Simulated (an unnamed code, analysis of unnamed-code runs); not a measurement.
## Preparing Si (Fd-3m) as a host crystal

Before any defect goes in: Si (Fd-3m) at rest, and how it screens a charge.

Calculated with the unnamed code; plane-wave PAW DFT, r2SCAN; relaxation of the host's cell and atoms, in the first sound run; inputs show where later runs differ.

**Measured values to reproduce.**

“Enhanced near-infrared absorber: two-step fabricated structured black silicon and its device application” (2018, pmc:6179974) reports for Si, diamond cubic, by absorptance spectroscopy with Tauc analysis (unstructured n-type silicon wafer, reference for black silicon, 300 K): band gap (indirect optical gap from Tauc plot of Kubelka-Munk function) 1.12 eV [Extrapolated Tauc tangent of Kubelka-Munk function at room temperature; phonon-assisted …].

### 1. Set-up

It takes space group Fd-3m (No. 227, cubic). Conventional cell: a = 5.433 Å, b = 5.433 Å, c = 5.433 Å, α = 90.00°, β = 90.00°, γ = 90.00°. Nearest to Si lie 4 Si at 2.35 Å.

### 2. Host cell relaxation

Lattice and positions are set free, within the symmetry that the program keeps.

The input, cell/input.yaml:

```yaml
crystal:
  lattice:
    - [0.0, 2.7163948, 2.7163948]
    - [2.7163948, 0.0, 2.7163948]
    - [2.7163948, 2.7163948, 0.0]
  atoms:
    - { symbol: Si, position: [0.0, 0.0, 0.0] }
    - { symbol: Si, position: [0.25, 0.25, 0.25] }
basis:
  ecutwfc: 500
  xc_grid: 2
hamiltonian:
  xc: r2scan
kpoints:
  mp_grid: { grid: [9, 9, 9] }
scf:
  occupations: { method: fixed }
  max_iter: 100
relax:
  f_tol: 0.005
  max_steps: 60
  cell: {}
output:
  forces: true
  stress: true
checkpoint:
  write: "../cell.run"
  compress: false
  write_wavefunctions: false
  write_every: 100000
```

Command:

```sh
dft run input.yaml --threads 12 --pin off --max-ram 56524MiB --backend cuda --events-out ev --progress --plain --runs-dir out
```

Numbers of over 12 decimals in the logs are rounded to 6 here.

Output:

```text
Engine: dft, aarch64-unknown-linux-gnu
[...]
Pseudopotential: Si, paw, valence charge 4, recommended cutoff 500 eV (meta_gga), Si.paw
Functional definition: r2SCAN
[...]
Crystal: 2 atoms, lattice volume = 40.087 Å³
Basis set: ecut = 500 eV, 965 PW (Γ), exchange–correlation on 60×60×60 points (8 copies of the dense FFT grid, shifted against one another)
Bands: 8, of which v1, the nominal top of the filled ones, is band 4 counted from 1 (3 counted from 0)
[...]
Space group: Fd-3m (ITA 227), of the structure as read, at distance tolerance 3.4e-5 Å
k-points: 35 of 729
[...]
Functional: x = r2scan, c = r2scan; τ floored in thin density (d = 2e-4 eV/Å³)
SCF iter   1: F=—  HF=-1278.116147 eV  |F-HF|=—  |Δ(HF+E_count)|=         —  Δρ=3.16e-3  dr2=2.97e-3  dr2_τ=1.25e-2  ethr=1.77e-3  ⟨swp⟩=4.2  Hψ=2030  notcnv=0  defer=58
[...]
SCF 4 converged in 3 iterations: F = -1278.132021 eV  dr2 = 2.49e-12
relax step   4: F+E_penalty+E_count = -1278.13202126 eV  Δ(F+E_penalty+E_count) = -1.553e-5 eV  max|allowed force component| = 6.592e-17 eV/Å  Δτ_max = 0.0000 Å  P = +0.001 GPa  Ω = 40.342 Å³  stress  [...]
basis re-selected at this cell: Δ(F+E_penalty+E_count) = -1.553e-5 eV, ΔP = -0.000 GPa vs the last step (what re-selecting the basis moved, of the pressure what is left beyond the Pulay correction tha [...]
SCF converged after 3 iterations
Free energy (F): -1278.132021 eV
[...]
Fermi energy:    6.076430 eV
--- Per-component energies (eV) ---
[...]
--- Forces (eV/Å), atoms counted from 1 ---
[...]
--- Stress (GPa, compression-positive) ---
        0.000895       0.000000      -0.000000
       -0.000000       0.000895      -0.000000
       -0.000000      -0.000000       0.000895
  P = ⅓ Tr σ = 0.0009 GPa (0.009 kbar)
--- Band table (eV; the first three rows and the last of 35) ---
[...]
--- Relaxed structure (3 steps of the walk, 3 accepted, 1 SCFs on fresh bases) ---
[...]
```

It took 1.8 s on 1 × NVIDIA GB200 with 12 threads of Arm Neoverse V2, shared host; peak memory 1.1 GiB.

Step by step:

```
step  energy less that of the first step (eV)  largest force component (eV/Å)  pressure (GPa)  volume (Å³)
   1                                   0.0000                          0.0000            0.62        40.09
   2                                  -0.0005                          0.0000            0.13        40.29
   3                                  -0.0005                          0.0000            0.00        40.34
  4*                                  -0.0005                          0.0000            0.00        40.34
```

Relaxation steps marked * repeat the geometry before them on a plane-wave basis chosen anew for their cell, so energy and pressure can jump there.

| conventional cell, symmetrised | before | after | change |
| --- | --- | --- | --- |
| a (Å) | 5.433 | 5.444 | +0.2 % |
| b (Å) | 5.433 | 5.444 | +0.2 % |
| c (Å) | 5.433 | 5.444 | +0.2 % |
| volume (Å³/atom) | 20.04 | 20.17 | +0.6 % |

The relaxed structure:

```cif
data_structure
_symmetry_space_group_name_H-M 'P 1'
_symmetry_Int_Tables_number 1
_cell_length_a 3.8497
_cell_length_b 3.8497
_cell_length_c 3.8497
_cell_angle_alpha 60.000
_cell_angle_beta 60.000
_cell_angle_gamma 60.000
_cell_volume 40.34
loop_
_atom_site_label
_atom_site_type_symbol
_atom_site_fract_x
_atom_site_fract_y
_atom_site_fract_z
_atom_site_occupancy
Si1 Si 0.00000 0.00000 0.00000 1
Si2 Si 0.25000 0.25000 0.25000 1
```

Numbers from this step:

* pressure: 8.95e-4 GPa

The relaxation ends with a pressure of 0.00 GPa.

### 3. Dielectric tensors of the host

The response to a uniform electric field gives the electronic dielectric tensor.

This step: plane-wave PAW DFPT, PBEsol; dielectric tensors, Born charges and zone-centre modes of the host (unnamed code).

The input, eps/input.yaml:

```yaml
crystal:
  lattice:
    - [0.0, 2.7221231153, 2.7221231153]
    - [2.7221231153, 0.0, 2.7221231153]
    - [2.7221231153, 2.7221231153, 0.0]
  atoms:
    - { symbol: Si, position: [0.0, 0.0, 0.0] }
    - { symbol: Si, position: [0.25, 0.25, 0.25] }
basis:
  ecutwfc: 420
hamiltonian:
  xc: pbesol
kpoints:
  mp_grid: { grid: [8, 8, 8] }
scf:
  occupations: { method: fixed }
  max_iter: 100
phonons:
  method: dfpt
  dielectric: true
  rigid_motions: translations
```

Output:

```text
[...]
Crystal: 2 atoms, lattice volume = 40.342 Å³
Basis set: ecut = 420 eV, 749 PW (Γ), exchange–correlation on 64×64×64 points (8 copies of the dense FFT grid, shifted against one another)
Bands: 8, of which v1, the nominal top of the filled ones, is band 4 counted from 1 (3 counted from 0)
[...]
k-points: 95 of 512 (irreducible under 4 space group operations, time reversal used)
[...]
SCF iter   1: F=—  HF=-1242.980998 eV  |F-HF|=—  |Δ(HF+E_count)|=         —  Δρ=2.84e-3  dr2=3.71e-3  ethr=1.77e-3  ⟨swp⟩=4.2  Hψ=5490  notcnv=0  defer=172
[...]
SCF iter   2: F=—  HF=-1242.980521 eV  |F-HF|=—  |Δ(HF+E_count)|=   4.76e-4  Δρ=1.11e-3  dr2=4.73e-4  ethr=4.63e-5  ⟨swp⟩=1.9  Hψ=1729  notcnv=0  defer=175
[...]
k-points: 60 of 512 (irreducible under 12 space group operations)
[...]
SCF iter   2: F=—  HF=-1242.984442 eV  |F-HF|=—  |Δ(HF+E_count)|=   1.32e-6  Δρ=4.97e-5  dr2=9.30e-7  ethr=8.42e-8
SCF iter   3: F=-1242.984442 eV  HF=-1242.984442 eV  |F-HF|=4.17e-9  |Δ(HF+E_count)|=   6.17e-8  Δρ=5.96e-6  dr2=8.21e-9  ethr=1.16e-8
SCF 1 converged in 3 iterations: F = -1242.984442 eV  dr2 = 8.21e-9
[...]
WARN: field response: ε∞ stands inside a basis, on 8×8×8 points; the force constants stand on the 8×8×8 k-mesh, whose period is 11.13 times the interband length at k = (0.0000, 0.0000, 0.0000), direct [...]
SCF converged after 6 iterations
Free energy (F): -1242.980462 eV
[...]
Fermi energy:    6.105149 eV
[...]
--- Band table (eV; the first three rows and the last of 95) ---
[...]
--- Phonons (Γ-DFPT): 1 representative perturbation + reference, on 95 of 512 k-points (Σ response iterations 5) ---
  k mesh reduced under 4 symmetry operations, with k and −k counted as one. Each operation leaves every solved perturbation unchanged. A smaller set is not considered because the run solves the response to a homogeneous field
  ASR residual: 2.602e-5 → 0.000e0 eV/Å²; symmetrization residual: 2.132e-14 eV/Å²
  ASR residual per site (eV/Å²): 2.60e-5 2.60e-5
  Γ frequencies (cm⁻¹): 0.00 0.00 0.00 506.02 506.02 506.02
  ε∞ (high-frequency dielectric tensor):
       13.315864    -0.000000    -0.000000
       -0.000000    13.315864    -0.000000
       -0.000000    -0.000000    13.315864
  ε⁰ (static dielectric tensor: ions relaxed, cell fixed):
       13.315864    -0.000000    -0.000000
       -0.000000    13.315864    -0.000000
       -0.000000    -0.000000    13.315864
  ε⁰ − ε∞ (ionic part):
        0.000000     0.000000    -0.000000
        0.000000     0.000000    -0.000000
       -0.000000    -0.000000     0.000000
  softest optical mode at Γ: 506.02 cm⁻¹; the repairs (sum rule, projections) moved no ω² at Γ by more than (0.50 cm⁻¹)²
  Born effective charges Z* (e; rows j = field, columns β = displacement):
    site 0:
         0.00000    0.00000   -0.00000
        -0.00000   -0.00000   -0.00000
         0.00000   -0.00000    0.00000
    site 1:
        -0.00000   -0.00000    0.00000
         0.00000    0.00000    0.00000
        -0.00000    0.00000   -0.00000
  Z* charge neutrality: 1.112e-3 e pre-enforcement
  solved inside a basis spanned on kpoints, on 8×8×8 k-points, its susceptibility summed on 12×12×12: ε∞ is read to err by 4.7e-2, Z* by 4.8e-3 e (field_mesh: kpoints solves on kpoints)
  optical modes at Γ without the LO–TO term, one row a degenerate level:
      ω (cm⁻¹)  modes    IR ((D/Å)²/amu)
        506.02      3             0.0000
  optical modes at Γ + LO–TO along q̂ = [1.0000, 0.0000, 0.0000]:
      ω (cm⁻¹)  modes    IR ((D/Å)²/amu)
        506.02      3             0.0000
  optical modes at Γ + LO–TO along q̂ = [0.0000, 1.0000, 0.0000]:
      ω (cm⁻¹)  modes    IR ((D/Å)²/amu)
        506.02      3             0.0000
  optical modes at Γ + LO–TO along q̂ = [0.0000, 0.0000, 1.0000]:
      ω (cm⁻¹)  modes    IR ((D/Å)²/amu)
        506.02      3             0.0000
[...]
```

Wall time 5.6 s (1 × NVIDIA GB200 with 12 threads); peak memory 1.6 GiB; 21 s of CPU time.

Electronic dielectric tensor:

```
13.32  0.00  0.00
 0.00 13.32  0.00
 0.00  0.00 13.32
```

Static dielectric tensor:

```
13.32  0.00  0.00
 0.00 13.32  0.00
 0.00  0.00 13.32
```

The electronic dielectric tensor is isotropic, 13.32. The static dielectric tensor is isotropic, 13.32.

### 4. Primitive cell on a dense mesh

A dense mesh gives the host's converged energy, against which the supercell's sampling is tested.

This step: plane-wave PAW DFT, r2SCAN; single point of the host's primitive cell on a dense mesh (unnamed code).

The input, dense/input.yaml:

```yaml
crystal:
  lattice:
    - [0.0, 2.7221231153, 2.7221231153]
    - [2.7221231153, 0.0, 2.7221231153]
    - [2.7221231153, 2.7221231153, 0.0]
  atoms:
    - { symbol: Si, position: [0.0, 0.0, 0.0] }
    - { symbol: Si, position: [0.25, 0.25, 0.25] }
basis:
  ecutwfc: 500
  xc_grid: 2
hamiltonian:
  xc: r2scan
kpoints:
  mp_grid: { grid: [9, 9, 9] }
scf:
  occupations: { method: fermi_dirac, width: 0.01 }
  max_iter: 80
```

Output:

```text
[...]
Crystal: 2 atoms, lattice volume = 40.342 Å³
Basis set: ecut = 500 eV, 965 PW (Γ), exchange–correlation on 60×60×60 points (8 copies of the dense FFT grid, shifted against one another)
Bands: 8, of which v1, the nominal top of the filled ones, is band 4 counted from 1 (3 counted from 0)
[...]
k-points: 35 of 729
[...]
SCF iter   1: F=—  HF=-1278.117040 eV  |F-HF|=—  |Δ(HF+E_count)|=         —  Δρ=3.14e-3  dr2=3.05e-3  dr2_τ=1.22e-2  ethr=1.77e-3  ⟨swp⟩=5.9  Hψ=2630  notcnv=0
[...]
SCF iter   2: F=—  HF=-1278.132100 eV  |F-HF|=—  |Δ(HF+E_count)|=   1.51e-2  Δρ=1.82e-3  dr2=9.13e-4  dr2_τ=4.68e-6  ethr=3.81e-5  ⟨swp⟩=2.1  Hψ=843  notcnv=0
[...]
SCF iter   5: F=-1278.132021 eV  HF=-1278.132021 eV  |F-HF|=2.94e-8  |Δ(HF+E_count)|=   5.05e-7  Δρ=1.36e-5  dr2=4.04e-8  dr2_τ=5.76e-10  ethr=2.50e-9  ⟨swp⟩=2.0  Hψ=420  notcnv=0
SCF iter   6: F=-1278.132021 eV  HF=-1278.132021 eV  |F-HF|=3.27e-11  |Δ(HF+E_count)|=   3.49e-8  Δρ=4.32e-7  dr2=3.92e-11  dr2_τ=2.63e-13  ethr=5.05e-10  ⟨swp⟩=1.0  Hψ=847  notcnv=0
SCF 1 converged in 6 iterations: F = -1278.132021 eV  dr2 = 3.92e-11
[...]
SCF converged after 6 iterations
Free energy (F): -1278.132021 eV
[...]
Fermi energy:    6.465348 eV
[...]
```

The job ended after 1.3 s (1 × NVIDIA GB200 with 12 threads; peak memory 1 GiB).

The column dr2 measures how far the density is from self-consistency, as an energy; F and HF (Harris–Foulkes) agree once it is small.

### 5. Self-consistent run

This step: plane-wave PAW DFT, r2SCAN; single point of the defect-free supercell, a test of its k-points (unnamed code).

System of this step: Si (Fd-3m). The cell holds 216 atoms: 216 Si. Its edges and angles: a = 16.333 Å, b = 16.333 Å, c = 16.333 Å, α = 90.0°, β = 90.0°, γ = 90.0°.

The input, pristine.sampling/input.yaml:

```yaml
crystal:
  lattice:
    - [16.3327386918, 0.0, 0.0]
    - [0.0, 16.3327386918, 0.0]
    - [0.0, 0.0, 16.3327386918]
  atoms:
    - { symbol: Si, position: [0.0, 0.0, 0.0] }
    - { symbol: Si, position: [0.0, 0.1666666667, 0.1666666667] }
    - { symbol: Si, position: [0.1666666667, 0.0, 0.1666666667] }
    - { symbol: Si, position: [0.1666666667, 0.1666666667, 0.0] }
    - { symbol: Si, position: [0.0833333333, 0.0833333333, 0.0833333333] }
    - { symbol: Si, position: [0.0833333333, 0.25, 0.25] }
    - { symbol: Si, position: [0.25, 0.0833333333, 0.25] }
    - { symbol: Si, position: [0.25, 0.25, 0.0833333333] }
    - { symbol: Si, position: [0.0, 0.0, 0.3333333333] }
    - { symbol: Si, position: [0.0, 0.1666666667, 0.5] }
    - { symbol: Si, position: [0.1666666667, 0.0, 0.5] }
    - { symbol: Si, position: [0.1666666667, 0.1666666667, 0.3333333333] }
    - { symbol: Si, position: [0.0833333333, 0.0833333333, 0.4166666667] }
    - { symbol: Si, position: [0.0833333333, 0.25, 0.5833333333] }
    - { symbol: Si, position: [0.25, 0.0833333333, 0.5833333333] }
    - { symbol: Si, position: [0.25, 0.25, 0.4166666667] }
    - { symbol: Si, position: [0.0, 0.0, 0.6666666667] }
    - { symbol: Si, position: [0.0, 0.1666666667, 0.8333333333] }
    - { symbol: Si, position: [0.1666666667, 0.0, 0.8333333333] }
    - { symbol: Si, position: [0.1666666667, 0.1666666667, 0.6666666667] }
    - { symbol: Si, position: [0.0833333333, 0.0833333333, 0.75] }
    - { symbol: Si, position: [0.0833333333, 0.25, 0.9166666667] }
    - { symbol: Si, position: [0.25, 0.0833333333, 0.9166666667] }
    - { symbol: Si, position: [0.25, 0.25, 0.75] }
    - { symbol: Si, position: [0.0, 0.3333333333, 0.0] }
    - { symbol: Si, position: [0.0, 0.5, 0.1666666667] }
    - { symbol: Si, position: [0.1666666667, 0.3333333333, 0.1666666667] }
    - { symbol: Si, position: [0.1666666667, 0.5, 0.0] }
    - { symbol: Si, position: [0.0833333333, 0.4166666667, 0.0833333333] }
    - { symbol: Si, position: [0.0833333333, 0.5833333333, 0.25] }
[... 180 atom lines left out ...]
    - { symbol: Si, position: [0.8333333333, 0.6666666667, 0.8333333333] }
    - { symbol: Si, position: [0.8333333333, 0.8333333333, 0.6666666667] }
    - { symbol: Si, position: [0.75, 0.75, 0.75] }
    - { symbol: Si, position: [0.75, 0.9166666667, 0.9166666667] }
    - { symbol: Si, position: [0.9166666667, 0.75, 0.9166666667] }
    - { symbol: Si, position: [0.9166666667, 0.9166666667, 0.75] }
basis:
  ecutwfc: 500
  xc_grid: 2
hamiltonian:
  xc: r2scan
kpoints:
  mp_grid: { grid: [1, 1, 1] }
scf:
  occupations: { method: fermi_dirac, width: 0.01 }
  max_iter: 80
```

Output:

```text
[...]
Crystal: 216 atoms, lattice volume = 4356.894 Å³
Basis set: ecut = 500 eV, 110699 PW (Γ), exchange–correlation on 240×240×240 points (8 copies of the dense FFT grid, shifted against one another)
Bands: 648, of which v1, the nominal top of the filled ones, is band 432 counted from 1 (431 counted from 0)
[...]
k-points: 1
[...]
SCF iter   2: F=—  HF=-138035.486450 eV  |F-HF|=—  |Δ(HF+E_count)|=    1.72e0  Δρ=2.26e-3  dr2=1.53e-1  dr2_τ=6.58e-4  ethr=3.77e-5  ⟨swp⟩=2.0  Hψ=1190  notcnv=0  defer=204
[...]
automatic band count: iteration 3 solves 500 bands in place of 648: the levels show a gap, and the empty bands left out lie too high to hold charge; the band table lists the bands solved (type scf.n_e [...]
[...]
SCF iter   5: F=—  HF=-138035.465942 eV  |F-HF|=—  |Δ(HF+E_count)|=   1.84e-4  Δρ=1.07e-5  dr2=2.56e-6  dr2_τ=4.01e-8  ethr=1.08e-8  ⟨swp⟩=2.0  Hψ=845  notcnv=0  defer=56
SCF iter   6: F=-138035.465944 eV  HF=-138035.465944 eV  |F-HF|=1.06e-7  |Δ(HF+E_count)|=   2.56e-6  Δρ=2.14e-6  dr2=1.05e-7  dr2_τ=1.97e-9  ethr=1.16e-10  ⟨swp⟩=3.0  Hψ=1168  notcnv=0
SCF 1 converged in 6 iterations: F = -138035.465944 eV  dr2 = 1.05e-7
[...]
SCF converged after 6 iterations
Free energy (F): -138035.465944 eV
[...]
Fermi energy:    6.535873 eV
[...]
```

Run time: 3 s. Hardware: 1 × NVIDIA GB200 with 12 threads; peak memory 1.8 GiB.

This step gave:

- energy over dense mesh: 0.01293 eV/atom

### 6. Outcome

```yaml
primitive_cell_vectors_lengths: 3.850, 3.850, 3.850 Å
electronic_dielectric_constant: 13.32
static_dielectric_constant: 13.32
gap_on_the_k_mesh_of_the_response_run_pbesol: 0.52 eV
energy_an_atom_at_the_zone_centre_alone_less_that_on_the_dense_mesh: 0.013 eV
```

What this shows: Step 2: The cell grew by 0.6 % in volume. The k-mesh can miss the band edges, so this gap is an upper bound at this level. All at zero temperature.

Comparison with the measured values:

| quantity | measured | r2SCAN |
| --- | --- | --- |
| band gap (gap on the k-mesh) (eV) | 1.12 | 0.78 (-0.34 eV) |

Measured values from pmc:6179974 (2018).

Verdict: The band gap is off by -0.34 eV. Local and semilocal functionals usually give gaps below the measured ones. The computed gap is read on a k-mesh, which can miss the band edges. An optical gap can lie under the band gap by the exciton's binding. Zero-point and thermal motion shift the measured gap.

[Logs are printed without paths, hosts, clocks, repeated set-up lines and the standing remarks that a program may print on its own settings, such as how far it seeks lower states.]

[Hosts, paths, dates, database ids (printed as entryN), source tags and the programs' standing remarks are cut or masked in the printed files.]

[Runs of the host that timed out are not shown.]

[For some hosts the program warned that the k-mesh of the response run may be too coarse for force constants and the static dielectric constant; such warnings are not always shown.]
